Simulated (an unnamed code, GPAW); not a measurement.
**Energy-loss spectra of SiO (model structure) at finite momentum**

What would EELS show for SiO (model structure) at finite q? The cell was made here by substitution or stacking, whether or not such a phase is known. The cell is first relaxed with the unnamed code.

Program: GPAW 26.7.0. Level of theory: DFT, revPBE, plane-wave PAW (GPAW data sets), scalar-relativistic, RPA, finite momentum transfer. Results are calculated unless marked as measured.

## (1) Set-up

The cell holds 4 atoms: 2 Si and 2 O. Its edges and angles: a = 3.703 Å, b = 2.943 Å, c = 28.416 Å, α = 90.0°, β = 90.0°, γ = 90.0°. All Sn replaced by Si in a single layer of SnO. Vacuum lies along c. The height across the vacuum is the one that the program set for its solve, not the one typed.

## (2) Relaxation

The structure was built or cut out here, so it is relaxed before any spectrum is computed.

This step: DFT, revPBE, plane-wave PAW, default files, scalar-relativistic, relaxation (unnamed code).

input.yaml

```yaml
crystal:
  lattice:
    - [3.70297661, 0.0, 0.0]
    - [0.0, 2.94258487, 0.0]
    - [0.0, 0.0, 18.63175157]
  atoms:
    - { symbol: Si, position: [0.0, 0.0, 0.56194369] }
    - { symbol: Si, position: [0.5, 0.5, 0.43805631] }
    - { symbol: O, position: [0.276287, 0.5, 0.5290475] }
    - { symbol: O, position: [0.776287, 0.0, 0.4709525] }
  periodic: [true, true, false]
kpoints:
  mp_grid: { grid: [6, 8, 1] }
scf:
  occupations: { method: fermi_dirac, width: 0.05 }
hamiltonian:
  xc: revpbe
output:
  forces: true
  stress: true
  write_density: true
  write_potential: true
  elf: true
  volumetric_format: npy
relax:
  f_tol: 0.02
  max_steps: 50
  cell: {}
```

On the command line:

```sh
$ dft run input.yaml --threads 1 --pin off --max-ram 4096MiB --backend cpu --events-out ev --progress --plain --runs-dir out
```

Numbers of over 12 decimals in the logs are rounded to 6 here.

The program printed:

```text
[...]
cell:  # Å, volume = 351.1197 Å³
    - [4.565856, -3.1387814826865427e-17, 0]
    - [-2.4942450017769863e-17, 2.706218, 0]
    - [0, 0, 28.416478]
  atoms:
    - { symbol: Si, position: [0.030721, -2.146052908199385e-18, 0.364515] }
    - { symbol: Si, position: [0.530721, 0.5, 0.291153] }
    - { symbol: O, position: [0.245566, 0.5, 0.337230] }
    - { symbol: O, position: [0.745566, 2.146052908199384e-18, 0.318437] }
[key lines of the parts left out:]
SCF converged after 6 iterations
Free energy (F): -2413.799136 eV
Fermi energy:    -4.670651 eV
P = ½ c Tr σ = 0.0115 N/m
```

The job ended after 1.8 min (1 thread of Arm Neoverse V2, shared host; peak memory 0.46 GiB).

With the open boundary the program solves in a cell lengthened to 28.4 Å along the normal; volumes below are of that cell.

Step by step:

| step | energy less that of the first step (eV) | largest force component (eV/Å) | volume (Å³) |
| --- | --- | --- | --- |
| 1 | 0.0000 | 0.5324 | 309.64 |
| 2 | -0.1422 | 0.3478 | 318.76 |
| 3 | -0.3008 | 0.0918 | 323.12 |
| 4 | -0.3549 | 0.2223 | 328.57 |
| 5 | -0.3625 | 0.0837 | 333.24 |
| 6 | -0.3639 | 0.0562 | 332.83 |
| 7 | -0.3645 | 0.0113 | 332.51 |
| 8 | -0.3645 | 0.0017 | 332.66 |
| 9* | -0.4449 | 0.0096 | 332.66 |
| 10 | -0.4732 | 0.0365 | 342.00 |
| 11 | -0.4754 | 0.1148 | 350.80 |
| 12 | -0.4773 | 0.0135 | 349.73 |
| 13* | -0.4913 | 0.0160 | 349.73 |
| 14 | -0.4913 | 0.0036 | 351.12 |
| 15* | -0.4918 | 0.0037 | 351.12 |

Relaxation steps marked * repeat the geometry before them on a plane-wave basis chosen anew for their cell, so energy and pressure can jump there.

Forces are held to the 4 operations that the run works with; a distortion that breaks them can't arise in this run.

| cell as run | before | after | change |
| --- | --- | --- | --- |
| a (Å) | 3.703 | 4.566 | +23.3 % |
| b (Å) | 2.943 | 2.706 | -8.0 % |

The atoms that moved most (Å, along periodic axes as changes of fractional coordinates times the final cell, across vacuum about the mean position):

| atom | dx | dy | dz | length |
| --- | --- | --- | --- | --- |
| O3 | -0.140 | 0.000 | -0.274 | 0.308 |
| O4 | -0.140 | 0.000 | 0.274 | 0.308 |
| Si2 | 0.140 | 0.000 | 0.112 | 0.179 |
| Si1 | 0.140 | 0.000 | -0.112 | 0.179 |

The relaxed structure:

```
Si O
1.0
     4.56586    0.00000    0.00000
     0.00000    2.70622    0.00000
     0.00000    0.00000   28.41648
Si O
2 2
Direct
  0.03072 0.00000 0.36451
  0.53072 0.50000 0.29115
  0.24557 0.50000 0.33723
  0.74557 0.00000 0.31844
```

The relaxation ends with a largest force component of 0.0037 eV/Å.

## (3) Ground state

The self-consistent density comes first; it also tells whether there is a gap, which decides the occupations and the need for a Drude term.

This step: DFT, revPBE, plane-wave PAW (GPAW data sets), scalar-relativistic, ground state (GPAW 26.7.0).

The cell differs from the one that the last finished run ended in (c 28.416 → 18.632 Å).

gs.py

```python
from ase import Atoms
from ase.dft.bandgap import bandgap
from gpaw import GPAW, PW, FermiDirac

atoms = Atoms(['Si', 'Si', 'O', 'O'],
              cell=[[4.565855849500, 0.000000000000, 0.000000000000],
                    [0.000000000000, 2.706217736400, 0.000000000000],
                    [0.000000000000, 0.000000000000, 18.631751570000]],
              scaled_positions=[[0.030721203100, 1.000000000000, 0.555944671500],
                                [0.530721203100, 0.500000000000, 0.444055328500],
                                [0.245565796900, 0.500000000000, 0.514331538300],
                                [0.745565796900, 0.000000000000, 0.485668461700]],
              pbc=[True, True, False])
atoms.calc = GPAW(mode=PW(400), xc='revPBE', kpts={'size': (5, 8, 1), 'gamma': True},
                  occupations=FermiDirac(0.05), maxiter=150, txt='gs.txt')
print('energy (eV)', atoms.get_potential_energy())
print('Fermi level (eV)', atoms.calc.get_fermi_level())
print('valence electrons', atoms.calc.get_number_of_electrons())
print('gap (eV)', bandgap(atoms.calc, output=None)[0])
print('direct gap (eV)', bandgap(atoms.calc, direct=True, output=None)[0])
atoms.calc.write('gs.gpw')
```

On the command line:

```sh
$ OMP_NUM_THREADS=1 python gs.py
```

The program printed:

```text
__  _  _
 | _ |_)|_||  |
 |__||  | ||/\| - 26.7.0

Versions:
  Python: 3.12.14
  ASE:    3.29.0
  Numpy:  2.5.5
  Scipy:  1.18.1
  Libxc:  7.0.0

Input parameters:
  mode=PW(ecut=400.0),
  kpts=MonkhorstPack(size=(5, 8, 1), gamma=True),
  maxiter=150,
  occupations=Occupations(name='fermi-dirac', width=0.05, fixmagmom=False),
  xc=XC(name='revPBE')

Diagonalizing LCAO Hamiltonian
Converting LCAO to pw mode
[...]
|          3 |        -9.940 |     2.000 |
[...]
|         14 |         2.383 |     0.000 |
|         15 |         3.286 |     0.000 |

Gap: 1.506 eV
Transition (v -> c):
  (s=0, k=4, n=9, [0.00, 0.50, 0.00]) -> (s=0, k=4, n=10, [0.00, 0.50, 0.00])
No difference between direct/indirect transitions
vacuum-level: 2.648  # V

--- standard output ---
energy (eV) -21.545602
Fermi level (eV) -2.042665
valence electrons 20.0
gap (eV) 1.505539
direct gap (eV) 1.505539
[key lines of the parts left out:]
Converged in 9 steps
Free energy:     -21.545602
dipole moment: (-8.541549, -13.576280, -0.000021)  # |e|*Ang
```

Read-outs, printed or worked out from the files:

| Property | Result |
| --- | --- |
| energy | -21.55 eV |
| Fermi energy | -2.043 eV |
| gap on the k-mesh | 1.506 eV |
| direct gap on the mesh | 1.506 eV |
| electrons | 20 |

There is a gap, 1.51 eV on this mesh (points off the mesh can give less).

## (4) Bands for the response

The response needs many more empty bands than the density does.

This step: DFT, revPBE, plane-wave PAW (GPAW data sets), scalar-relativistic, bands at fixed density (GPAW 26.7.0).

nscf.py

```python
from ase.dft.bandgap import bandgap
from gpaw import GPAW, FermiDirac

calc = GPAW('gs.gpw').fixed_density(kpts={'size': (14, 24, 1), 'gamma': True}, nbands=58, convergence={'bands': 52},
                                    occupations=FermiDirac(0.001), txt='nscf.txt')
print('gap (eV)', bandgap(calc, output=None)[0])
print('direct gap (eV)', bandgap(calc, direct=True, output=None)[0])
print('top band over the Fermi level (eV)', min(calc.get_eigenvalues(kpt=k)[51] for k in range(len(calc.get_ibz_k_points()))) - calc.get_fermi_level())
calc.write('full.gpw', mode='all')
```

On the command line:

```sh
$ OMP_NUM_THREADS=1 python nscf.py
```

The program printed:

```text
Diagonalizing LCAO Hamiltonian
Converting LCAO to pw mode
convergence criteria:
- Maximum integral of absolute [eigenst]ate change: 4e-08 eV^2 / valence electron
maximum number of iterations: 150

SCF iterations
|iter     |      energy | eigst |  dens |
|iter:   1||             | +3.57 |       |
|iter:   2||             | +2.24 |       |
|iter:   3||             | +1.20 |       |
[...]
|iter:  12||             | -6.53 |       |
|iter:  13||             | -7.03 |       |
|iter:  14||             | -7.51c|       |
SCF steps: 14
  __  _  _
 | _ |_)|_||  |
 |__||  | ||/\| - 26.7.0

Versions:
  Python: 3.12.14
  ASE:    3.29.0
  Numpy:  2.5.5
  Scipy:  1.18.1
  Libxc:  7.0.0

Input parameters:
  mode=PW(ecut=400.0),
  convergence={'bands': 52},
  gpts=array([24, 14, 90]),
  kpts=MonkhorstPack(size=(14, 24, 1), gamma=True),
  maxiter=150,
  nbands=58,
  occupations=Occupations(name='fermi-dirac', width=0.001, fixmagmom=False),
  parallel={},
  xc=XC(name='revPBE')

--- standard output ---
gap (eV) 1.409370
direct gap (eV) 1.409370
top band over the Fermi level (eV) 17.793938
```

This step gave:

- gap on the k-mesh: 1.409 eV
- direct gap on the mesh: 1.409 eV

## (5) Loss at finite momentum

At finite momentum transfer the loss function −Im 1/ε shows plasmons and single-particle transitions.

This step: DFT, revPBE, plane-wave PAW (GPAW data sets), scalar-relativistic, RPA, finite momentum transfer (GPAW 26.7.0).

eels.py

```python
import numpy as np
from gpaw.response.df import DielectricFunction

df = DielectricFunction('full.gpw', frequencies={'type': 'nonlinear', 'domega0': 0.03, 'omega2': 8},
                        ecut=30,
                        eta=0.1,
                        nbands=52,
                        truncation='2D',
                        txt='df.txt')
for i, q_c in enumerate([[0.0000000000, 0.0833333333, 0.0000000000], [0.0000000000, 0.1666666667, 0.0000000000], [0.0000000000, 0.3333333333, 0.0000000000], [0.0000000000, 0.5000000000, 0.0000000000], [0.0000000000, 0.7500000000, 0.0000000000], [0.0000000000, 1.0000000000, 0.0000000000]]):
    df.get_eels_spectrum(xc='RPA', q_c=np.array(q_c), filename=f'eels_{i}.csv')
```

On the command line:

```sh
$ OMP_NUM_THREADS=1 python eels.py
```

The program printed:

```text
Using integrator: PointIntegrator
NonLinearFrequencyDescriptor(from 0.000 to 43.870 eV, 448 points)
Nonperiodic BCs:  [False False  True]
Using integrator: PointIntegrator
NonLinearFrequencyDescriptor(from 0.000 to 43.870 eV, 448 points)
Nonperiodic BCs:  [False False  True]

Calculating chi0 body with:
    Ground state adapter containing:
    Number of spins: 1
    Number of kpoints: 336
    Number of irreducible kpoints: 104
    Number of completely occupied states: 10
    Number of partially occupied states: 10

    Linear response parametrization:
    q_c: [0.0, 0.0833333333, 0.0]
    Number of frequency points: 448
    Planewave cutoff: 30.0
    Number of bands: 52
    Number of planewaves: 85
    Broadening (eta): 0.1

Integrating chi0 body.

Symmetries of q_c:
    Direct symmetries (Uq -> q): 1
    Indirect symmetries (TUq -> q): 1
In total 2 allowed symmetries.

192 groups of equivalent kpoints. 42.857143% reduction.

Integral kind: spectral function
```

This step gave:

* centre of weight of the strongest loss peak in the window: 4.452 eV

The loss function −Im 1/ε(q,E) has structure finer than the step of the table below, so its rows give means over 1 eV, whole bins alone (the curve runs from 0 to 17.7 eV). Peaks (eV: height): q = 0.19 Å⁻¹ 3.9: 0.771, 4.6: 1.13, 9.5: 0.497, 13.2: 0.624; q = 0.39 Å⁻¹ 4.7: 0.580, 5.2: 0.475, 15.2: 0.402, 16.4: 0.409; q = 0.77 Å⁻¹ 10.2: 0.207, 13.7: 0.239, 17.3: 0.265; q = 1.16 Å⁻¹ 14.0: 0.185; q = 1.74 Å⁻¹ 4.1: 0.0378, 10.3: 0.0826, 11.5: 0.0720, 14.7: 0.107.

The momentum lies along (0.00, 1.00, 0.00); shown as far as the bands summed reach, 18 eV; for a sheet the height is as the program scales it. Loss function −Im 1/ε(q,E) against energy loss; means over each step:

| energy loss (eV) | q = 0.19 Å⁻¹ | q = 0.39 Å⁻¹ | q = 0.77 Å⁻¹ | q = 1.16 Å⁻¹ | q = 1.74 Å⁻¹ |
| --- | --- | --- | --- | --- | --- |
| 1 | 0.0119 | 0.00316 | 8.2e-4 | 4.0e-4 | 3.7e-4 |
| 2 | 0.0652 | 0.0359 | 0.00801 | 0.00203 | 0.00442 |
| 3 | 0.188 | 0.0435 | 0.0280 | 0.0146 | 0.0129 |
| 4 | 0.630 | 0.136 | 0.0447 | 0.0251 | 0.0281 |
| 5 | 0.653 | 0.426 | 0.0817 | 0.0432 | 0.0252 |
| 6 | 0.292 | 0.213 | 0.0941 | 0.0421 | 0.0224 |
| 7 | 0.186 | 0.216 | 0.116 | 0.0507 | 0.0296 |
| 8 | 0.301 | 0.183 | 0.160 | 0.0689 | 0.0388 |
| 9 | 0.348 | 0.235 | 0.161 | 0.105 | 0.0532 |
| 10 | 0.440 | 0.304 | 0.188 | 0.111 | 0.0671 |
| 11 | 0.335 | 0.260 | 0.182 | 0.123 | 0.0619 |
| 12 | 0.376 | 0.248 | 0.184 | 0.138 | 0.0608 |
| 13 | 0.564 | 0.307 | 0.204 | 0.139 | 0.0800 |
| 14 | 0.522 | 0.333 | 0.219 | 0.163 | 0.0958 |
| 15 | 0.561 | 0.366 | 0.205 | 0.158 | 0.0994 |
| 16 | 0.514 | 0.350 | 0.220 | 0.152 | 0.0931 |
| 17 | 0.503 | 0.391 | 0.246 | 0.172 | 0.101 |

## (6) Summary of results

- centre of weight of the strongest loss peak in the window (loss at finite momentum, q = 0.19 per Å): 4.45 eV

What this shows: At q = 0.19 Å⁻¹ the loss function has distinct maxima near 3.9 eV, 4.6 eV, 13.2 eV and 14.8 eV. Heights and fine structure depend on the k-mesh and the broadening typed. The window ends at 18 eV, and stronger loss can lie above it. Excitons are missing, and the revPBE gap sets the onset of loss too low as a rule.

[Machine, clock and banner lines and Python warnings are left out of the logs.]

[Logs are printed without paths, hosts, clocks, repeated set-up lines and the standing remarks that a program may print on its own settings, such as how far it seeks lower states.]

[Hosts, paths, dates, database ids (printed as entryN), source tags and the programs' standing remarks are cut or masked in the printed files.]
